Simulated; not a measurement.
**Angle-resolved view of bilayer T-SnO2**

How far below the vacuum do the levels of bilayer T-SnO2 lie, and where along the normal do they sit?

Main program and level: unnamed code; DFT, PBEsol, plane-wave PAW, default files, scalar-relativistic, in the first sound run; inputs show where later runs differ.

Report form: the programs' logs are mostly left out.

## (1) The starting structure

The structure is trigonal, space group R-3m (No. 166). Conventional cell: a = 3.234 Å, b = 3.234 Å, c = 14.402 Å, α = 90.00°, β = 90.00°, γ = 120.00°. Sn has 6 O at 2.13 Å nearest. O has 3 Sn at 2.13 Å nearest. Farther neighbours and most contacts between anions are not listed.

## (2) The crystal that the slab is cut from

The crystal itself, as given and without relaxation, is the reference for what the surface changes.

Contents of input.yaml:

```yaml
crystal:
  lattice:
    - [1.6170930752, 0.9336291223, 4.800592584]
    - [-1.6170930752, 0.9336291223, 4.800592584]
    - [0.0, -1.8672582446, 4.800592584]
  atoms:
    - { symbol: Sn, position: [0.5, 0.5, 0.5] }
    - { symbol: O, position: [0.76283, 0.76283, 0.76283] }
    - { symbol: O, position: [0.23717, 0.23717, 0.23717] }
kpoints:
  mp_grid: { grid: [8, 8, 8] }
scf:
  occupations: { method: fermi_dirac, width: 0.02 }
  n_extra_bands: 4
hamiltonian:
  xc: pbesol
  pseudopotentials: { kind: paw }
output:
  forces: true
  stress: true
```

Launch:

```sh
> dft run input.yaml --threads 2 --pin off --max-ram 4096MiB --backend cpu --events-out ev --progress --plain --runs-dir out
```

Elapsed: 2.8 s, on 2 threads of AMD EPYC 7R43, shared host; peak memory 0.39 GiB.

This step gave:

```yaml
free_energy: -7070.9988 eV
fermi_energy: 6.936 eV
gap_by_band_count: 1.870 eV
symmetry_operations: 12
pressure: -5.126 GPa
```

At this lattice the functional leaves a pressure of -5.1 GPa, which narrows the bands against the functional's own equilibrium.

The run ends at a pressure of -5.13 GPa, with forces up to 0.39 eV/Å.

## (3) Relaxing the atoms

System of this step: SnO2. The cell holds 6 atoms: 4 O and 2 Sn. Cell: a = 3.234 Å, b = 3.234 Å, c = 21.831 Å, α = 90.0°, β = 90.0°, γ = 120.0°. It derives from SnO2. How the cell was made: sheets cut from a layered crystal; 2 sheets. Regions: L1, 1 atom (1 O); L2, 1 atom (1 Sn); L3, 1 atom (1 O); mid, 1 atom (1 O); rest, 2 atoms (1 Sn and 1 O). Vacuum lies along c.

The cut or typed positions aren't at rest, and spectra shift with geometry, so the relaxation comes first. A dispersion term is on, which sets the spacing of the sheets.

Contents of input.yaml:

```yaml
crystal:
  lattice:
    - [3.23418615, 0.0, 0.0]
    - [-1.617093075, 2.800887367, 0.0]
    - [0.0, 0.0, 21.8313392589]
  atoms:
    - { symbol: O, position: [0.666666667, 0.333333333, 0.656457173] }
    - { symbol: Sn, position: [0.0, 1.0, 0.609947276] }
    - { symbol: O, position: [0.333333333, 0.666666667, 0.56343738] }
    - { symbol: O, position: [0.0, 0.0, 0.43656262] }
    - { symbol: Sn, position: [0.333333333, 0.666666667, 0.390052724] }
    - { symbol: O, position: [0.666666667, 0.333333333, 0.343542827] }
kpoints:
  mp_grid: { grid: [6, 6, 1] }
scf:
  occupations: { method: fermi_dirac, width: 0.02 }
  n_extra_bands: 8
hamiltonian:
  xc: pbesol
  pseudopotentials: { kind: paw }
  dispersion: d3bj
output:
  forces: true
  write_potential: true
  volumetric_format: []
relax:
  f_tol: 0.03
  max_steps: 45
```

Elapsed: 18 s, on 2 threads; peak memory 0.51 GiB; 34 s of CPU time.

Relaxation path:

```tsv
step	energy less that of the first step (eV)	largest force component (eV/Å)
1	0.0000	0.3980
2	-0.0714	0.0740
3	-0.1001	0.1337
4	-0.1007	0.1232
5	-0.1015	0.0066
6	-0.1015	0.0059
```

The run keeps the 12 symmetry operations that it works with, so distortions that break them were not tested.

The atoms that moved most (Å):

```tsv
atom	dx	dy	dz	length
O6	0.000	0.000	0.374	0.374
O1	0.000	0.000	-0.374	0.374
Sn2	0.000	0.000	-0.344	0.344
Sn5	0.000	0.000	0.344	0.344
O3	0.000	0.000	-0.297	0.297
O4	0.000	0.000	0.297	0.297
```

Final coordinates:

```xyz
6
Lattice="3.2342 0.0000 0.0000 -1.6171 2.8009 0.0000 0.0000 0.0000 21.8313" Properties=species:S:1:pos:R:3
O     1.6171    0.9336   13.9570
Sn   -1.6171    2.8009   12.9720
O     0.0000    1.8673   12.0039
O     0.0000    0.0000    9.8275
Sn    0.0000    1.8673    8.8594
O     1.6171    0.9336    7.8743
```

A gap read on the k-mesh alone can miss the band edges.

Numbers from this step:

- free energy: -14142.7769 eV
- Fermi energy: -0.8426 eV
- gap on the k-mesh: 2.110 eV
- ionisation potential, upper face: 8.154 eV
- upper vacuum level less the lowest empty level (Kohn–Sham affinity): 6.043 eV
- ionisation potential, lower face: 8.154 eV

The relaxation ends 17 meV an atom lower, with a largest force component of 0.0059 eV/Å.

## (4) Bands by layer

The main run: bands along the zone's path, each state's share in the top and middle regions, the DOS and the planar potential.

Contents of input.yaml:

```yaml
crystal:
  lattice:
    - [3.2341861503, 0.0, 0.0]
    - [-1.6170930752, 2.8008873667, 0.0]
    - [0.0, 0.0, 21.8313392589]
  atoms:
    - { symbol: O, position: [0.6666666667, 0.3333333333, 0.6393103293] }
    - { symbol: Sn, position: [0.0, 1.0, 0.5941898552] }
    - { symbol: O, position: [0.3333333333, 0.6666666667, 0.5498452926] }
    - { symbol: O, position: [0.0, 0.0, 0.4501547074] }
    - { symbol: Sn, position: [0.3333333333, 0.6666666667, 0.4058101448] }
    - { symbol: O, position: [0.6666666667, 0.3333333333, 0.3606896707] }
kpoints:
  mp_grid: { grid: [12, 12, 1] }
scf:
  occupations: { method: fermi_dirac, width: 0.02 }
  n_extra_bands: 8
hamiltonian:
  xc: pbesol
  pseudopotentials: { kind: paw }
output:
  forces: true
  write_potential: true
  volumetric_format: []
  efg: { contact_densities: true }
  dos:
    projected: true
    de: 0.05
    e_range: [-30, 12]
    method: { smearing: { sigma: 0.12, scheme: gaussian } }
  eigenstates:
    kpoints:
      - [0.33333333, 0.33333333, 0.0]
      - [0.31666667, 0.31666667, 0.0]
      - [0.3, 0.3, 0.0]
      - [0.28333333, 0.28333333, 0.0]
      - [0.26666667, 0.26666667, 0.0]
      - [0.25, 0.25, 0.0]
      # [... 40 more points ...]
      - [0.36666667, 0.26666667, 0.0]
      - [0.35, 0.3, 0.0]
    e_range: [-8.0, 6.0]
    unfold:
      supercell_matrix: [[1, 0, 0], [0, 1, 0], [0, 0, 1]]
      layers: { axis: 3, edges: [0.16032, 0.421771, 0.578229, 0.578687, 0.83968] }
```

Elapsed: 27 s, on 2 threads; peak memory 0.58 GiB.

This step gave:

```yaml
free_energy: -14141.9932 eV
fermi_energy: -0.8323 eV
gap_on_the_k_mesh: 2.111 eV
zero_of_energy: valence-band maximum
share_of_occupied_states_in_no_projected_shell: 0.005 of the occupied states in the window
ionisation_potential_upper_face: 8.155 eV
upper_vacuum_level_less_the_lowest_empty_level_kohn_sham_affinity: 6.045 eV
ionisation_potential_lower_face: 8.155 eV
```

A(k,E), total over k along the path and E. Zero: valence-band maximum.

Values in eV⁻¹, 12 rows by 16 columns, each cell a mean:
```
0.05 0.06 0.13 1.02 1.09 0.21 0.14 0.14 0.56 1.48 0.72 0.26 0.23 0.14 0.07 0.05
0.03 0.04 0.05 0.09 0.80 1.11 0.88 0.94 1.19 0.31 0.07 0.06 0.06 0.05 0.04 0.03
0.04 0.04 0.05 0.06 0.11 0.73 0.90 0.92 0.30 0.07 0.06 0.05 0.05 0.05 0.04 0.04
0.08 0.08 0.08 0.09 0.10 0.14 0.31 0.20 0.11 0.09 0.09 0.09 0.09 0.08 0.08 0.08
0.44 0.48 0.52 0.51 0.46 0.35 0.29 0.31 0.40 0.43 0.43 0.44 0.46 0.50 0.49 0.44
3.29 3.07 2.62 2.56 2.67 2.77 2.47 2.78 3.15 3.30 3.40 3.40 3.33 3.19 3.20 3.29
0.32 0.65 2.05 2.76 3.00 4.39 6.51 5.47 2.94 1.88 1.68 1.84 1.97 1.74 0.80 0.32
1.49 1.78 1.24 1.46 2.58 2.33 0.72 1.38 2.93 2.51 1.43 0.60 0.42 0.68 1.47 1.47
2.26 2.04 2.00 2.07 1.31 0.72 1.22 0.99 0.75 1.71 2.00 1.86 1.82 1.84 1.83 2.24
2.10 1.86 1.51 0.82 1.42 1.42 0.82 1.09 1.66 0.81 1.09 1.72 1.72 1.84 2.08 2.14
0.19 0.23 0.50 1.51 0.60 0.11 0.08 0.09 0.22 1.31 0.99 0.33 0.39 0.32 0.23 0.19
0.83 1.43 1.50 0.35 0.07 0.04 0.04 0.04 0.05 0.13 1.00 1.61 1.36 1.28 1.11 0.81
```
Columns: k along the path (Å⁻¹) from 0 to 3.06; rows upwards: E (eV) from -6.61 to 4.82.

A(k,E), top over k along the path and E. Zero: valence-band maximum.

Ten even steps from '0' (0.01 eV⁻¹) to '9' (2.27 eV⁻¹), each cell a mean:
```
000000220000000001210000000000
000000012100000012000000000000
000000001110001110000000000000
000000000111110100000000000000
000000000011011000000000000000
000000000001110000000000000000
000000000000000000000000000000
000000000000000000000000000000
000000000000000000000000000000
444433222222122222222222233444
222223333444444455455555443332
000112455568986432222222221000
000123211355455532111111111000
012210123420002343210000001210
321012223100000123322100000123
112222221001110001222222322111
553222200122222100122111113455
112211002210000220001222222221
000000121000000012100011100000
000001210000000000210000000000
000022000000000000022100000000
112210000000000000001222222211
```
Columns: k along the path (Å⁻¹) from 0 to 3.06; rows upwards: E (eV) from -6.61 to 4.82.

A(k,E), middle over k along the path and E. Zero: valence-band maximum.

Values in eV⁻¹, 12 rows by 16 columns, each cell a mean:
```
0.02 0.03 0.05 0.42 0.44 0.09 0.06 0.06 0.23 0.60 0.29 0.11 0.09 0.06 0.03 0.02
0.01 0.02 0.02 0.04 0.33 0.47 0.40 0.41 0.49 0.13 0.03 0.02 0.02 0.02 0.02 0.01
0.02 0.02 0.02 0.02 0.05 0.28 0.34 0.35 0.12 0.03 0.02 0.02 0.02 0.02 0.02 0.02
0.04 0.04 0.04 0.04 0.04 0.06 0.12 0.08 0.05 0.04 0.04 0.04 0.04 0.04 0.04 0.04
0.18 0.21 0.25 0.25 0.22 0.15 0.12 0.13 0.18 0.21 0.20 0.19 0.20 0.22 0.21 0.18
1.45 1.34 1.11 1.09 1.17 1.21 0.98 1.17 1.39 1.47 1.50 1.46 1.39 1.37 1.40 1.45
0.14 0.29 0.91 1.21 1.25 1.82 3.02 2.39 1.15 0.73 0.68 0.82 0.92 0.79 0.35 0.14
0.65 0.80 0.54 0.60 1.12 1.21 0.38 0.75 1.41 1.12 0.64 0.27 0.19 0.31 0.66 0.64
0.97 0.86 0.89 0.96 0.70 0.32 0.51 0.42 0.40 0.83 0.90 0.85 0.83 0.82 0.76 0.96
0.95 0.84 0.68 0.39 0.60 0.62 0.37 0.48 0.71 0.35 0.51 0.75 0.74 0.81 0.95 0.97
0.09 0.10 0.21 0.65 0.26 0.05 0.04 0.04 0.10 0.57 0.41 0.14 0.17 0.14 0.10 0.08
0.35 0.60 0.65 0.16 0.03 0.02 0.02 0.02 0.02 0.06 0.44 0.69 0.57 0.54 0.47 0.34
```
Columns: k along the path (Å⁻¹) from 0 to 3.06; rows upwards: E (eV) from -6.61 to 4.82.

Peaks of A(k,E) at the labelled points: for each region the eleven nearest the zero at most, each over 6 % of that point's highest, and the highest may be left out; weight and spread sum the levels within three half widths or 0.3 eV, so near peaks share levels. Peaks of the spectral function, the first 40 of 56 rows:

```tsv
point	weight on	E (eV)	A (1/eV)	weight near the peak	rms spread of levels (eV)
K	total	-3.81	5.702	4	0.157
K	total	-2.75	4.445	2	0
K	total	-0.33	6.928	4	0.096
K	top	-3.81	1.856	1.112	0.127
K	top	-2.75	1.251	0.563	0
K	top	-0.35	1.823	1.118	0.106
K	middle	-4.03	1.909	1.767	0.187
K	middle	-3.81	1.978	1.767	0.187
K	middle	-2.75	1.939	0.872	0
K	middle	-0.33	3.279	1.757	0.079
Γ	total	-3.85	2.53	2	0.173
Γ	total	-3.51	2.556	2	0.173
Γ	total	-1.37	9.283	9	0.24
Γ	total	-0.99	9.297	7	0.193
Γ	total	-0.31	2.744	1	0
Γ	total	2.11	2.218	1	0
Γ	total	3.21	2.204	1	0
Γ	top	-3.83	0.68	0.574	0.173
Γ	top	-3.51	0.774	0.574	0.173
Γ	top	-1.37	2.333	2.42	0.223
Γ	top	-0.99	2.989	2.119	0.186
Γ	top	-0.31	0.862	0.32	0
Γ	top	2.11	0.717	0.325	0
Γ	top	3.21	0.593	0.268	0
Γ	middle	-3.85	1.164	0.848	0.172
Γ	middle	-3.51	1.001	0.848	0.172
Γ	middle	-1.41	4.672	3.27	0.176
Γ	middle	-0.97	3.321	2.753	0.2
Γ	middle	-0.31	1.015	0.359	0
Γ	middle	2.11	0.779	0.347	0
Γ	middle	3.21	1.012	0.461	0
M	total	-6.35	2.533	2	0.166
M	total	-4.59	2.543	2	0.18
M	total	-4.25	2.584	2	0.18
M	total	-3.31	3.104	2	0.101
M	total	-3.19	3.093	2	0.101
M	total	-1.57	2.512	1	0
M	total	-1.05	2.993	3	0.197
M	total	-0.63	5.242	4	0.23
M	total	-0.05	2.735	2	0.195
```

The DOS has structure finer than the step of the table below, so its rows give means over 1 eV, whole bins alone (the curve runs from -22.4 to 9.41 eV). Peaks (eV: height): total -19.6: 41.6, -15.1: 7.18, -0.5: 9.60; O 2p -3.3: 3.69, -1.8: 4.44, -0.5: 9.35, -0.1: 7.84; Sn 5p 7.1: 1.63, 7.6: 1.64, 7.9: 1.82, 8.8: 1.86; Sn 5s -17.7: 0.353, -6.6: 1.40, 4.0: 0.444, 5.4: 1.53; O 2s -20.4: 1.31, -16.9: 2.19, -15.1: 5.48.

Table of DOS by E, zero at the valence-band maximum; means over each step; values in states/eV/cell:

```tsv
E (eV)	total	O 2p	Sn 5p	Sn 5s	O 2s	Sn 4d
-21	0.682	0.00681	0.00433	0.00370	0.112	0.555
-20	15.3	0.147	0.0933	0.0369	0.610	14.4
-19	3.99	0.00957	0.00495	6.9e-4	0.00493	3.97
-18	0.935	0.0144	0.106	0.168	0.538	0.107
-17	2.38	0.0372	0.481	0.126	1.59	0.140
-16	1.55	0.0120	0.230	0.00739	1.16	0.137
-15	3.13	0.0177	0.178	0.0460	2.39	0.491
-14	0	0	0	0	6.1e-6	0
-13	0	0	0	0	0	0
-12	0	0	0	0	0	0
-11	0	0	0	0	0	0
-10	0	0	0	0	0	0
-9	0	0	0	0	0	0
-8	0	0	0	0	0	0
-7	0.880	0.473	0.00115	0.376	0.0239	0.00289
-6	1.80	0.967	0.00383	0.699	0.119	0.00693
-5	0.969	0.556	0.0473	0.246	0.111	0.00237
-4	3.84	2.73	0.710	0.121	0.216	0.0201
-3	3.48	2.78	0.537	0.0133	0.0863	0.0186
-2	3.24	2.81	0.304	0.0100	0.0596	0.0183
-1	5.38	5.10	0.114	0.00419	0.0356	0.0547
0	4.40	4.29	0.0175	0.00668	0.0114	0.0282
1	0	0	0	0	0	0
2	0.0493	0.0156	0.00120	0.0234	0.00796	8.3e-5
3	0.272	0.100	0.0140	0.114	0.0377	3.8e-4
4	0.574	0.233	0.0313	0.234	0.0622	6.3e-4
5	1.88	0.799	0.0338	0.881	0.0836	0.00162
6	1.67	0.602	0.299	0.632	0.0709	9.4e-4
7	1.40	0.125	1.01	0.0210	0.175	0.00102
8	1.99	0.174	1.11	0.0188	0.151	9.4e-4
```

Simulated valence spectra by photon energy, shown to 13 eV, since a deeper line would dwarf them at some energies; the 100 % can be that line's tail at the edge; this run's widths, added to any smearing of the DOS itself: Gaussian 0.6 eV, Lorentzian 0.1 eV plus 0.08 an eV of depth. Intensity against binding energy, zero at the valence-band maximum; values in % of the maximum within 13 eV:

```tsv
binding energy (eV)	150 eV	400 eV	1486.7 eV	5950 eV
-1.0	2.34	4.16	8.50	2.80
-0.5	10.8	12.6	14.6	4.21
0.0	63.4	63.9	49.2	11.3
0.5	99.6	99.8	79.1	17.5
1.0	72.8	76.0	70.7	20.3
1.5	51.4	55.9	60.6	24.0
2.0	42.0	47.9	58.6	26.8
2.5	35.7	43.1	59.6	30.0
3.0	39.4	49.4	73.7	39.8
3.5	42.1	55.9	91.0	52.7
4.0	38.9	55.7	99.8	63.5
4.5	26.5	41.5	82.5	58.6
5.0	15.4	28.1	65.2	53.6
5.5	13.9	27.3	70.1	65.2
6.0	16.2	31.9	87.0	89.4
6.5	15.9	31.6	90.0	96.3
7.0	8.53	19.0	55.8	53.1
7.5	3.54	10.8	32.5	21.8
8.0	2.11	8.79	27.1	13.3
8.5	1.64	8.54	26.7	10.8
9.0	1.47	8.87	28.0	10.2
9.5	1.42	9.54	30.3	10.3
10.0	1.47	10.5	33.4	10.8
10.5	1.59	11.8	37.4	11.8
11.0	1.80	13.4	42.4	13.2
11.5	2.12	15.6	49.0	15.2
12.0	2.61	18.6	57.7	17.9
12.5	3.37	22.8	69.6	21.7
```

Maxima picked by a test of local sharpness, so broad peaks and shoulders can be missing; peaks within 0.45 eV of a curve's cut are left out. Valence peaks, by row:

```tsv
photon energy (eV)	binding energy (eV)	height (% of the maximum within 13 eV)	main shell	its share (%)
150	19.76	16.26	O 2s	48.75
150	15.36	38.14	O 2s	97.02
150	6.26	16.98	O 2p	73.63
150	3.46	42.1	O 2p	89.58
150	0.4604	100	O 2p	99.17
400	19.71	763.6	Sn 4d	96.8
400	15.41	168	O 2s	62.41
400	6.26	33.48	O 2p	34.33
400	3.76	56.96	O 2p	57.69
400	0.5104	100	O 2p	88.27
1487	19.66	2794	Sn 4d	98.19
1487	15.46	443.2	Sn 4d	51.25
1487	6.31	93.78	Sn 5s	61.02
1487	3.96	100	Sn 5p	29.82
1487	0.6104	80.08	O 2p	45.84
5950	19.66	713.9	Sn 4d	96.45
5950	15.46	154.9	O 2s	54.2
5950	6.36	100	Sn 5s	88.8
5950	4.11	64.2	Sn 5p	41.05
```

The planar mean, electrostatic potential oscillates, so the rows of the table below give means over windows of 1 Å about each position, cut where the curve ends. Its maxima inside the range that stand out by 2 % of the span (Å: eV): 8.9: -0.942, 10.9: 7.11, 13.0: -0.942. Its minima: 8.2: -7.83, 9.6: -8.00, 12.2: -8.00, 13.7: -7.83.

From the valence-band maximum. Table of planar mean, electrostatic potential by z; means over each step:

z (Å), planar mean, electrostatic potential (eV) and a bar from the least value:
```
        0       8.16 ##############################
        1       8.16 ##############################
        2       8.16 ##############################
        3       8.16 ##############################
        4       8.15 ##############################
        5       8.15 ##############################
        6       8.10 ##############################
        7       6.09 #########################
        8      -4.99 
        9      -3.27 ####
       10      -2.46 ######
       11       6.21 ##########################
       12      -4.37 #
       13      -2.97 #####
       14      -3.73 ###
       15       7.06 ###########################
       16       8.12 ##############################
       17       8.15 ##############################
       18       8.16 ##############################
       19       8.16 ##############################
       20       8.16 ##############################
       21       8.16 ##############################
```

The intensity has structure finer than the step of the table below, so its rows give means over 1 eV, whole bins alone (the curve runs from -22.4 to 1.41 eV). Peaks (eV: height): O K -0.5: 99.9; O K, E along x -0.8: 80.6; O K, E along y -0.8: 80.6; O K, E along z -0.3: 166.

Shapes are the site's partial DOS without matrix elements, which overweights lines from ligand s bands. The intensity by emission energy less the core level's binding energy, zero at the valence-band maximum; means over each step; values in % of the unpolarised maximum:

```tsv
emission energy less the core level's binding energy (eV)	O K	O K, E along x	O K, E along y	O K, E along z
-21	0.501	0.447	0.447	0.609
-20	0.863	0.828	0.828	0.933
-19	0.682	0.666	0.666	0.716
-18	0.489	0.395	0.395	0.678
-17	0.491	0.357	0.357	0.759
-16	0.413	0.354	0.354	0.531
-15	0.340	0.349	0.349	0.324
-14	0.254	0.273	0.273	0.217
-13	0.240	0.265	0.265	0.190
-12	0.277	0.314	0.314	0.203
-11	0.353	0.410	0.410	0.239
-10	0.494	0.589	0.589	0.305
-9	0.796	0.980	0.980	0.429
-8	1.86	2.42	2.42	0.742
-7	8.03	11.0	11.0	2.12
-6	13.3	17.7	17.7	4.55
-5	16.5	18.8	18.8	11.9
-4	36.7	40.9	40.9	28.4
-3	42.3	49.7	49.7	27.4
-2	47.0	51.6	51.6	37.9
-1	79.7	73.1	73.1	92.9
0	65.3	36.4	36.4	123
```

Shapes are the site's partial DOS without matrix elements, which overweights lines from ligand s bands. Emission peaks, by row:

```tsv
line	energy (eV)	height (%)
O K	-6.21	14.06
O K	-3.31	43.66
O K	-0.5104	100
O K, E along x	-6.26	19.09
O K, E along x	-3.26	51.18
O K, E along x	-0.7604	80.67
O K, E along y	-6.26	19.09
O K, E along y	-3.26	51.18
O K, E along y	-0.7604	80.67
O K, E along z	-3.76	30.85
O K, E along z	-0.3104	165.8
```

The spectra weight each projected shell by its atomic cross section (Dirac–Hartree–Slater) and angular factor, for linear light with the analyser at 30° from the polarisation. Broadening, on top of any smearing of the DOS itself: a Gaussian of 0.6 eV and a Lorentzian of 0.1 eV plus 0.08 times the binding energy (full widths), Fermi edge at 300 K. Each atom is damped by exp[−depth/(λ cos θ)], θ = 75° from the normal, λ from the universal curve. Curves are cut 10 eV under the photon energy, above any shell that the free atom's threshold puts out of reach, or at the lower edge of the window: 22.4 eV at 150 eV, 22.4 eV at 400 eV, 22.4 eV at 1486.7 eV and 22.4 eV at 5950 eV. Dipole terms alone, which is rough above 3 keV; no background, satellites or final-state effects.

Share of each shell in the spectrum's area (%), by photon energy:

```tsv
shell	150 eV	400 eV	1486.7 eV	5950 eV
O 2s	35.7	16.1	9.9	13.8
O 2p	58.1	8.3	1.1	0.3
Sn 5s	1.1	1.0	1.7	8.8
Sn 5p	0.4	0.7	1.4	4.5
Sn 4d	4.7	74.0	85.9	72.6
```

Cross sections used, in Mb an electron:

```tsv
shell	150 eV	400 eV	1486.7 eV	5950 eV
O 2s	0.15	0.023	9.4e-4	1.8e-5
O 2p	0.098	0.0053	6.3e-5	3.1e-7
Sn 5s	0.020	0.0053	6.1e-4	4.4e-5
Sn 5p	0.0077	0.0029	3.7e-4	1.7e-5
Sn 4d	0.036	0.054	0.0037	5.0e-5
```

(Continued in part 2 of 2.)

[Logs are printed without paths, hosts, clocks, repeated set-up lines and the standing remarks that a program may print on its own settings, such as how far it seeks lower states.]

[Hosts, paths, dates, database ids (printed as entryN), source tags and the programs' standing remarks are cut or masked in the printed files.]

[Maps of the electrostatic potential energy from the program leave out the sawtooth potential of an applied field or a dipole correction, so their vacuum need not be flat; work functions include it.]
